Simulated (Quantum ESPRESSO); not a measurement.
# NaF (Fm-3m): a volume series of phonon spectra, part 2 of 8

Which modes of NaF drive its thermal expansion?

What experiment has found for this phase:
- volume expansion coefficient 95.1 1e-6/K and heat capacity C_P per formula unit 46.9 J/mol/K near room temperature (given in “High-Throughput Prediction of Finite-Temperature Properties using the Quasi-Harmonic Approximation”, 2016, arXiv:1603.06924)
- volume expansion coefficient 102.6 1e-6/K near room temperature (given in “Descriptors for thermal expansion in solids”, 2017, arXiv:1701.03966)

Quantum ESPRESSO 7.5; DFT PBEsol, scalar-relativistic, plane waves, GBRV ultrasoft pseudopotentials.

So far. Step 2 (Probe on a coarse mesh): The start is under 0.18 GPa at this level and looks like an insulator or semiconductor on this mesh.

## (3) Finding the static equilibrium

Phonons are second derivatives about a minimum, so cell and atoms are relaxed first, inside the symmetry of the start.

relax.in reads:

```
&CONTROL
  calculation   = 'vc-relax'
  prefix        = 'x'
  outdir        = './tmp'
  pseudo_dir    = './pseudo'
  tprnfor       = .true.
  tstress       = .true.
  forc_conv_thr = 2.0d-05
  etot_conv_thr = 1.0d-07
  nstep         = 40
/
&SYSTEM
  ibrav       = 0
  nat         = 2
  ntyp        = 2
  ecutwfc     = 45.0
  ecutrho     = 270.0
  occupations = 'fixed'
  nbnd        = 10
/
&ELECTRONS
  conv_thr         = 1.0d-11
  mixing_beta      = 0.7
  electron_maxstep = 100
/
&IONS
/
&CELL
  press_conv_thr = 0.1
/
ATOMIC_SPECIES
 Na     22.9898  Na.upf
 F      18.9984  F.upf
CELL_PARAMETERS angstrom
     0.000000000    2.320000000    2.320000000
     2.320000000    0.000000000    2.320000000
     2.320000000    2.320000000    0.000000000
ATOMIC_POSITIONS crystal
 Na     0.000000000   0.000000000   0.000000000
 F      0.500000000   0.500000000   0.500000000
K_POINTS automatic
 8 8 8 0 0 0
```

Launch:

```
$ OMP_NUM_THREADS=1 mpirun -n 4 pw.x -nk 4 -in relax.in > relax.out
```

Log:

```text
[banner, memory and clock lines left out]
Program PWSCF v.7.5

     Message from routine setup:
     using ibrav=0 with symmetry is DISCOURAGED, use correct ibrav instead

     G-vector sticks info

     bravais-lattice index     =            0
     lattice parameter (alat)  =       6.2001  a.u.
     unit-cell volume          =     168.5352 (a.u.)^3
     number of atoms/cell      =            2
     number of atomic types    =            2
     number of electrons       =        16.00
     number of Kohn-Sham states=           10
     kinetic-energy cutoff     =      45.0000  Ry
     charge density cutoff     =     270.0000  Ry
     scf convergence threshold =      1.0E-11
     mixing beta               =       0.7000
     number of iterations used =            8  plain     mixing
     energy convergence thresh.=      1.0E-07
     force convergence thresh. =      2.0E-05
     press convergence thresh. =      1.0E-01
     Exchange-correlation= SLA  PW   PSX  PSC
                           (   1   4  10   8   0   0   0)
     nstep                     =           40

     celldm(1)=   6.200145  celldm(2)=   0.000000  celldm(3)=   0.000000
     celldm(4)=   0.000000  celldm(5)=   0.000000  celldm(6)=   0.000000

     crystal axes: (cart. coord. in units of alat)
               a(1) = (   0.000000   0.707107   0.707107 )
               a(2) = (   0.707107   0.000000   0.707107 )
               a(3) = (   0.707107   0.707107   0.000000 )

     reciprocal axes: (cart. coord. in units 2 pi/alat)
               b(1) = ( -0.707107  0.707107  0.707107 )
               b(2) = (  0.707107 -0.707107  0.707107 )
               b(3) = (  0.707107  0.707107 -0.707107 )

     PseudoPot. # 1 for Na read from file:
     ./pseudo/Na.upf
     Pseudo is Ultrasoft, Zval =  9.0
     Using radial grid of  819 points,  5 beta functions with:
                l(1) =   0
                l(2) =   0
                l(3) =   1
                l(4) =   1
                l(5) =   2
     Q(r) pseudized with  8 coefficients,  rinner =    1.250   1.250   1.250
                                                       1.250   1.250

     PseudoPot. # 2 for F  read from file:
     ./pseudo/F.upf
     Pseudo is Ultrasoft, Zval =  7.0
     Using radial grid of  799 points,  4 beta functions with:
                l(1) =   0
                l(2) =   0
                l(3) =   1
                l(4) =   1
     Q(r) pseudized with  8 coefficients,  rinner =    0.950   0.950   0.950

     atomic species   valence    mass     pseudopotential
     Na                9.00    22.98980     Na( 1.00)
     F                 7.00    18.99840     F ( 1.00)

     48 Sym. Ops., with inversion, found

   Cartesian axes

     site n.     atom                  positions (alat units)
         1        Na     tau(   1) = (   0.0000000   0.0000000   0.0000000  )
         2        F      tau(   2) = (   0.7071068   0.7071068   0.7071068  )

     number of k points=    29
                       cart. coord. in units 2pi/alat
        k(    1) = (   0.0000000   0.0000000   0.0000000), wk =   0.0039062
        k(    2) = (   0.0883883   0.0883883  -0.0883883), wk =   0.0312500
        k(    3) = (   0.1767767   0.1767767  -0.1767767), wk =   0.0312500
        k(    4) = (   0.2651650   0.2651650  -0.2651650), wk =   0.0312500
        k(    5) = (  -0.3535534  -0.3535534   0.3535534), wk =   0.0156250
        k(    6) = (   0.1767767   0.0000000   0.0000000), wk =   0.0234375
        k(    7) = (   0.2651650   0.0883883  -0.0883883), wk =   0.0937500
        k(    8) = (   0.3535534   0.1767767  -0.1767767), wk =   0.0937500
        k(    9) = (  -0.2651650  -0.4419417   0.4419417), wk =   0.0937500
        k(   10) = (  -0.1767767  -0.3535534   0.3535534), wk =   0.0937500
        k(   11) = (  -0.0883883  -0.2651650   0.2651650), wk =   0.0937500
        k(   12) = (   0.0000000  -0.1767767   0.1767767), wk =   0.0468750
        k(   13) = (   0.3535534   0.0000000   0.0000000), wk =   0.0234375
        k(   14) = (   0.4419417   0.0883883  -0.0883883), wk =   0.0937500
        k(   15) = (  -0.1767767  -0.5303301   0.5303301), wk =   0.0937500
        k(   16) = (  -0.0883883  -0.4419417   0.4419417), wk =   0.0937500
[...]
Dense  grid:    12627 G-vectors     FFT dimensions: (  36,  36,  36)

     Smooth grid:     6855 G-vectors     FFT dimensions: (  27,  27,  27)

     Initial potential from superposition of free atoms

     starting charge      15.9936, renormalised to      16.0000
     Starting wfcs are    9 randomized atomic wfcs +    1 random wfcs

     per-process dynamical memory:    18.7 Mb

     Self-consistent Calculation

     iteration #  1     ecut=    45.00 Ry     beta= 0.70
     Davidson diagonalization with overlap
     ethr =  1.00E-02,  avg # of iterations =  4.5

     total energy              =    -143.82867248 Ry
     estimated scf accuracy    <       0.19800982 Ry

     iteration #  2     ecut=    45.00 Ry     beta= 0.70
     Davidson diagonalization with overlap
     ethr =  1.24E-03,  avg # of iterations =  2.0

     total energy              =    -143.87144698 Ry
     estimated scf accuracy    <       0.21822352 Ry

     iteration #  3     ecut=    45.00 Ry     beta= 0.70
     Davidson diagonalization with overlap
     ethr =  1.24E-03,  avg # of iterations =  2.0

     total energy              =    -143.91530638 Ry
     estimated scf accuracy    <       0.00140565 Ry

     iteration #  4     ecut=    45.00 Ry     beta= 0.70
     Davidson diagonalization with overlap
     ethr =  8.79E-06,  avg # of iterations =  2.7

     total energy              =    -143.91550030 Ry
     estimated scf accuracy    <       0.00003491 Ry

     iteration #  5     ecut=    45.00 Ry     beta= 0.70
     Davidson diagonalization with overlap
     ethr =  2.18E-07,  avg # of iterations =  2.0

     total energy              =    -143.91550481 Ry
     estimated scf accuracy    <       0.00000202 Ry

     iteration #  6     ecut=    45.00 Ry     beta= 0.70
     Davidson diagonalization with overlap
     ethr =  1.26E-08,  avg # of iterations =  2.0

     total energy              =    -143.91550514 Ry
     estimated scf accuracy    <       0.00000039 Ry

     iteration #  7     ecut=    45.00 Ry     beta= 0.70
     Davidson diagonalization with overlap
     ethr =  2.42E-09,  avg # of iterations =  1.0

     total energy              =    -143.91550516 Ry
     estimated scf accuracy    <          6.0E-09 Ry

     iteration #  8     ecut=    45.00 Ry     beta= 0.70
     Davidson diagonalization with overlap
     ethr =  3.78E-11,  avg # of iterations =  2.2

[...]
l(5) =   2
     Q(r) pseudized with  8 coefficients,  rinner =    1.250   1.250   1.250
[...]
PseudoPot. # 2 for F  read from file:
     ./pseudo/F.upf
     Pseudo is Ultrasoft, Zval =  7.0
     Using radial grid of  799 points,  4 beta functions with:
                l(1) =   0
                l(2) =   0
                l(3) =   1
                l(4) =   1
     Q(r) pseudized with  8 coefficients,  rinner =    0.950   0.950   0.950

     atomic species   valence    mass     pseudopotential
     Na                9.00    22.98980     Na( 1.00)
     F                 7.00    18.99840     F ( 1.00)

     48 Sym. Ops., with inversion, found

   Cartesian axes

     site n.     atom                  positions (alat units)
         1        Na     tau(   1) = (  -0.0000000   0.0000000   0.0000000  )
         2        F      tau(   2) = (   0.7079007   0.7079007   0.7079007  )

     number of k points=    29
                       cart. coord. in units 2pi/alat
[...]
k(   22) = (   0.3531569   0.1765784   0.0000000), wk =   0.0937500
        k(   23) = (  -0.2648677  -0.4414461   0.6180246), wk =   0.1875000
        k(   24) = (  -0.1765784  -0.3531569   0.5297353), wk =   0.0937500
        k(   25) = (  -0.1765784  -0.5297353   0.7063138), wk =   0.0937500
        k(   26) = (  -0.0882892  -0.4414461   0.6180246), wk =   0.1875000
        k(   27) = (  -0.0000000  -0.3531569   0.5297353), wk =   0.0937500
        k(   28) = (  -0.7063138   0.1765784  -0.0000000), wk =   0.0468750
        k(   29) = (  -0.7063138   0.3531569  -0.0000000), wk =   0.0234375

     Dense  grid:    12627 G-vectors     FFT dimensions: (  36,  36,  36)

     Smooth grid:     6855 G-vectors     FFT dimensions: (  27,  27,  27)

     Initial potential from superposition of free atoms

     starting charge      15.9936, renormalised to      16.0000
     Starting wfcs are    9 randomized atomic wfcs +    1 random wfcs

     per-process dynamical memory:    24.5 Mb

     Self-consistent Calculation

[...]
total energy              =    -143.91531994 Ry
[...]
iteration #  4     ecut=    45.00 Ry     beta= 0.70
     Davidson diagonalization with overlap
     ethr =  8.74E-06,  avg # of iterations =  2.0

     total energy              =    -143.91550780 Ry
     estimated scf accuracy    <       0.00002562 Ry

     iteration #  5     ecut=    45.00 Ry     beta= 0.70
     Davidson diagonalization with overlap
     ethr =  1.60E-07,  avg # of iterations =  2.0

     total energy              =    -143.91551059 Ry
     estimated scf accuracy    <       0.00000160 Ry

     iteration #  6     ecut=    45.00 Ry     beta= 0.70
     Davidson diagonalization with overlap
     ethr =  1.00E-08,  avg # of iterations =  2.0

     total energy              =    -143.91551087 Ry
     estimated scf accuracy    <       0.00000022 Ry

     iteration #  7     ecut=    45.00 Ry     beta= 0.70
     Davidson diagonalization with overlap
     ethr =  1.35E-09,  avg # of iterations =  1.8

     total energy              =    -143.91551088 Ry
     estimated scf accuracy    <          3.1E-09 Ry

     iteration #  8     ecut=    45.00 Ry     beta= 0.70
     Davidson diagonalization with overlap
     ethr =  1.91E-11,  avg # of iterations =  2.0

     total energy              =    -143.91551089 Ry
     estimated scf accuracy    <          4.9E-10 Ry

     iteration #  9     ecut=    45.00 Ry     beta= 0.70
     Davidson diagonalization with overlap
     ethr =  3.08E-12,  avg # of iterations =  2.0

     total energy              =    -143.91551089 Ry
     estimated scf accuracy    <          2.4E-11 Ry

     iteration # 10     ecut=    45.00 Ry     beta= 0.70
     Davidson diagonalization with overlap
     ethr =  1.51E-13,  avg # of iterations =  2.0

     total energy              =    -143.91551089 Ry
     estimated scf accuracy    <          6.7E-13 Ry

     iteration # 11     ecut=    45.00 Ry     beta= 0.70
     Davidson diagonalization with overlap
     ethr =  1.00E-13,  avg # of iterations =  1.0

     End of self-consistent calculation

          k = 0.0000 0.0000 0.0000 (   869 PWs)   bands (ev):

[...]
k = 0.0883 0.0883-0.0883 (   887 PWs)   bands (ev):

[...]
k = 0.1766 0.1766-0.1766 (   878 PWs)   bands (ev):

[...]
k = 0.2649 0.2649-0.2649 (   863 PWs)   bands (ev):

[...]
k = 0.1766 0.0000 0.0000 (   881 PWs)   bands (ev):

[...]
k = 0.2649 0.0883-0.0883 (   864 PWs)   bands (ev):

[...]
k = 0.3532 0.1766-0.1766 (   862 PWs)   bands (ev):

[...]
k = 0.0000-0.1766 0.1766 (   871 PWs)   bands (ev):

[...]
k = 0.3532 0.0000 0.0000 (   849 PWs)   bands (ev):

[...]
k = 0.4414 0.0883-0.0883 (   857 PWs)   bands (ev):

[...]
k =-0.0883-0.4414 0.4414 (   861 PWs)   bands (ev):

[...]
k = 0.0000-0.3532 0.3532 (   867 PWs)   bands (ev):

[...]
k = 0.5297 0.0000-0.0000 (   858 PWs)   bands (ev):

[...]
k =-0.0883-0.6180 0.6180 (   857 PWs)   bands (ev):

[...]
k =-0.0000-0.5297 0.5297 (   858 PWs)   bands (ev):

[...]
k =-0.7063-0.0000-0.0000 (   846 PWs)   bands (ev):

[...]
k = 0.3532 0.1766 0.0000 (   859 PWs)   bands (ev):

   -46.1429 -18.8191 -18.2305 -18.2085 -17.6629  -0.3954   0.3260   0.4354
     9.6515  15.0051

          k =-0.2649-0.4414 0.6180 (   863 PWs)   bands (ev):

   -46.1392 -18.8622 -18.2454 -18.2180 -17.5828  -0.5998   0.1426   0.3477
    11.1131  14.0173

          k =-0.1766-0.3532 0.5297 (   848 PWs)   bands (ev):

   -46.1376 -18.8778 -18.2485 -18.2251 -17.5517  -0.6719   0.0636   0.3089
    12.2184  13.1639

          k =-0.1766-0.5297 0.7063 (   863 PWs)   bands (ev):

   -46.1377 -18.6941 -18.2511 -18.2475 -17.7466  -0.5460   0.1590   0.2562
    11.7001  14.0309

          k =-0.0883-0.4414 0.6180 (   859 PWs)   bands (ev):

   -46.1362 -18.6998 -18.2847 -18.2524 -17.6978  -0.4510  -0.0961   0.2070
    13.0261  13.5337

          k =-0.0000-0.3532 0.5297 (   864 PWs)   bands (ev):

   -46.1368 -18.7756 -18.2800 -18.2369 -17.6292  -0.4429  -0.1471   0.2551
    12.4435  13.8172

          k =-0.7063 0.1766-0.0000 (   860 PWs)   bands (ev):

   -46.1356 -18.5176 -18.3213 -18.2597 -17.8593  -0.5305   0.0934   0.1570
    13.5936  13.6925

          k =-0.7063 0.3532-0.0000 (   876 PWs)   bands (ev):

   -46.1356 -18.6432 -18.2904 -18.2904 -17.7164  -0.2355  -0.2355   0.0738
    13.6400  13.6400

     highest occupied, lowest unoccupied level (ev):     0.6520    6.7701

!    total energy              =    -143.91551089 Ry
     estimated scf accuracy    <          8.9E-15 Ry

     The total energy is the sum of the following terms:
     one-electron contribution =     -87.00939319 Ry
     hartree contribution      =      50.08980255 Ry
     xc contribution           =     -23.45480525 Ry
     ewald contribution        =     -83.54111500 Ry

     convergence has been achieved in  11 iterations

     Forces acting on atoms (cartesian axes, Ry/au):

     atom    1 type  1   force =     0.00000000    0.00000000    0.00000000
     atom    2 type  2   force =     0.00000000   -0.00000000    0.00000000

     Total force =     0.000000     Total SCF correction =     0.000000

     Computing stress (Cartesian axis) and pressure

          total   stress  (Ry/bohr**3)                   (kbar)     P=        0.01
   0.00000006   0.00000000  -0.00000000            0.01        0.00       -0.00
   0.00000000   0.00000006   0.00000000            0.00        0.01        0.00
  -0.00000000   0.00000000   0.00000006           -0.00        0.00        0.01

     XML data file, charge density, pseudopotentials, collected wavefunctions
```

Wall time 16 s (4 MPI ranks of AMD EPYC 7571, shared host).

Relaxation path:

| step | energy less that of the first step (eV) | largest force (eV/Å) | volume (Å³) |
| --- | --- | --- | --- |
| 1 | 0.0000 | 0.0000 | 24.97 |
| 2 | 0.0000 | 0.0000 | 25.00 |
| 3 | 0.0000 | 0.0000 | 25.02 |
| 4 | 0.0000 | 0.0000 | 25.05 |
| 5 | 0.0000 | 0.0000 | 25.06 |
| 6 | -0.0001 | 0.0000 | 25.06 |

| conventional cell, symmetrised | before | after | change |
| --- | --- | --- | --- |
| a (Å) | 4.640 | 4.645 | +0.1 % |
| b (Å) | 4.640 | 4.645 | +0.1 % |
| c (Å) | 4.640 | 4.645 | +0.1 % |
| volume (Å³/atom) | 12.49 | 12.53 | +0.3 % |

Final coordinates:

```
Na F
1.0
     0.00000    2.32260    2.32260
     2.32260    0.00000    2.32260
     2.32260    2.32260    0.00000
Na F
1 1
Direct
  0.00000 0.00000 0.00000
  0.50000 0.50000 0.50000
```

This step gave:

```
volume per atom   : 12.53 Å³
pressure          : 0.001 GPa
gap on the k-mesh : 6.118 eV
```

After the last step pw.x solved the final cell once more on a basis chosen for it, which moves the energy without moving the atoms.

(Part 2 of 8 ends here.)

[Logs are printed without paths, hosts, clocks, repeated set-up lines and the standing remarks that a program may print on its own settings, such as how far it seeks lower states.]

[Hosts, paths, dates, database ids (printed as entryN), source tags and the programs' standing remarks are cut or masked in the printed files.]

[A step with changed settings may run another functional than the one named; its input shows which.]

[Of the runs on displaced cells, only some may be shown.]
